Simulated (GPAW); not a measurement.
# MoI2O2 (model structure) sheet: optical absorption, part 2 of 2

A sheet has no bulk dielectric constant, so the results for MoI2O2 (model structure) are given per area. The cell was made here by substitution or stacking, whether or not such a phase is known. The cell given below was relaxed beforehand with the unnamed code.

GPAW 26.7.0; DFT, PBE, plane-wave PAW (GPAW data sets), scalar-relativistic, RPA, optical limit.

So far. Step 2 (Ground state): There are states at the Fermi level within the smearing, so the occupations stay smeared and the carriers get a Drude term.

### Step 4. Dielectric function, RPA (continued)

Some rows of df_x.csv (energy; Re and Im without local fields; Re and Im with them):

```text
0.000000, 1196.989952, 0.000000, 1196.584924, 0.000000
0.273828, -24.516260, 14.859221, -24.934715, 14.836875
0.555532, 2.599480, 3.807772, 2.129153, 3.737707
0.845458, 10.678047, 5.187257, 10.093843, 4.939675
1.143969, 12.735503, 17.303744, 12.594467, 16.311649
1.451455, -5.257154, 15.368517, -4.971762, 15.604834
1.768324, -4.898929, 7.694194, -4.978510, 7.941426
2.095014, -3.552579, 3.505978, -3.911644, 3.529229
2.431988, -1.852126, 2.538315, -2.034527, 2.462096
2.779740, -0.876537, 1.807676, -1.075884, 1.798833
3.138794, -0.401182, 1.608726, -0.607144, 1.608200
3.509712, 0.114449, 1.566482, -0.086653, 1.564204
3.893091, 0.437166, 1.458412, 0.221641, 1.469473
4.289570, 0.513723, 1.491713, 0.305271, 1.536987
4.699832, 0.397619, 1.190725, 0.103230, 1.326446
5.124608, 0.872961, 0.981452, 0.449310, 1.092907
5.564682, 1.181939, 1.258630, 0.653758, 1.325200
6.020896, 1.013383, 1.279837, 0.404337, 1.267224
6.494155, 1.418637, 1.161380, 0.699185, 1.061704
6.985432, 2.043215, 1.584319, 1.114335, 1.248248
7.495775, 1.900789, 2.305880, 0.991459, 1.580818
8.026317, 1.474030, 3.428630, 0.988876, 2.073200
8.578281, 0.284694, 3.369572, 0.438466, 2.263811
9.152991, -0.115587, 3.110635, 0.026900, 2.267582
```

Table of absorbance of the free sheet, E ∥ x or y by photon energy; read off at these points:

```
photon energy (eV)  absorbance of the free sheet, E ∥ x or y (%)
             0.500                                          1.32
             0.750                                          1.83
             1.000                                          5.35
             1.250                                          14.2
             1.314                                          15.0
             1.500                                          11.3
             1.750                                          8.32
             2.000                                          5.43
             2.250                                          3.86
             2.500                                          3.57
             2.750                                          3.09
             3.000                                          3.33
             3.250                                          3.00
             3.500                                          3.36
             3.750                                          3.26
             4.000                                          3.73
             4.250                                          3.93
             4.500                                          4.30
             4.750                                          3.71
             5.000                                          3.44
             5.250                                          3.66
             5.500                                          4.29
             5.750                                          4.88
             6.000                                          4.68
             6.250                                          4.09
             6.500                                          4.21
             6.750                                          4.34
             7.000                                          5.35
             7.250                                          6.67
             7.500                                          7.01
             7.750                                          7.81
             8.000                                          9.39
             8.250                                          10.4
             8.500                                          10.8
             8.750                                          11.0
             9.000                                          11.2
             9.153                                          11.6
             9.250                                          11.5
```

The Im polarisability per area has structure finer than the step of the table below, so its rows give means over 0.5 eV, whole bins alone (the curve runs from 0.305 to 9.48 eV). Peaks (eV: height): E ∥ x or y 1.28: 21.4; E ∥ z 7.50: 0.376.

Im polarisability per area against photon energy; means over each step:

```csv
photon energy (eV),E ∥ x or y (Å),E ∥ z (Å)
1.0,10.4,0.00588
1.5,14.4,0.0111
2.0,4.92,0.0225
2.5,2.31,0.0186
3.0,1.72,0.0108
3.5,1.50,0.0142
4.0,1.48,0.0241
4.5,1.50,0.0305
5.0,1.15,0.0301
5.5,1.28,0.0318
6.0,1.27,0.0659
6.5,1.05,0.137
7.0,1.29,0.280
7.5,1.60,0.358
8.0,2.02,0.224
8.5,2.23,0.194
9.0,2.23,0.203
```

Re polarisability per area against photon energy:

```
photon energy (eV)  E ∥ x or y (Å)  E ∥ z (Å)
               0.5          -0.276      0.549
               1.0            13.2      0.553
               1.5           -5.43      0.558
               2.0           -4.68      0.556
               2.5           -1.86      0.547
               3.0          -0.740      0.565
               3.5         -0.0874      0.581
               4.0           0.223      0.597
               4.5           0.138      0.607
               5.0           0.321      0.627
               5.5           0.658      0.665
               6.0           0.409      0.725
               6.5           0.702      0.773
               7.0            1.12      0.782
               7.5           0.992      0.610
               8.0            1.01      0.528
               8.5           0.516      0.613
               9.0           0.178      0.638
```

### Step 5. Results

```json
{"strongest absorbance peak": "1.32 eV", "peak absorbance": "15.0 %"}
```

In words: At this level (PBE, RPA) the MoI2O2 sheet is metallic or nearly so and absorbs 3.9 % of green light at normal incidence. In the base run the highest peak of the absorbance, the carriers’ rise at the lowest energies apart, is 15.0 % of normally incident light, at 1.32 eV (E ∥ x, up to 9 eV). The carriers' damping of 0.05 eV is typed, not computed; it shapes the response at the lowest energies. The run has no spin polarisation; magnetic order or correlation, untested here, could change the spectrum. Spin-orbit coupling is left out although heavy atoms are present. The sum runs over mesh points, so small or evenly spaced maxima can still be ripples of the mesh. The curves end at 9 eV, about where the summed bands run out. GPAW gives the polarisability directly, with the Coulomb interaction cut off across the sheet. In this version of GPAW the matrix elements of the optical limit are incomplete, which can lower ε − 1 by up to a tenth where first-row anions or d states rule, and shift it by more in d metals. GPAW's carrier term has the form −ωp²/(ω + i·rate)², which damps like twice the rate and fails at low energy, so the curves leave the lowest energies out.

[Machine, clock and banner lines and Python warnings are left out of the logs.]

[Logs are printed without paths, hosts, clocks, repeated set-up lines and the standing remarks that a program may print on its own settings, such as how far it seeks lower states.]

[Hosts, paths, dates, database ids (printed as entryN), source tags and the programs' standing remarks are cut or masked in the printed files.]
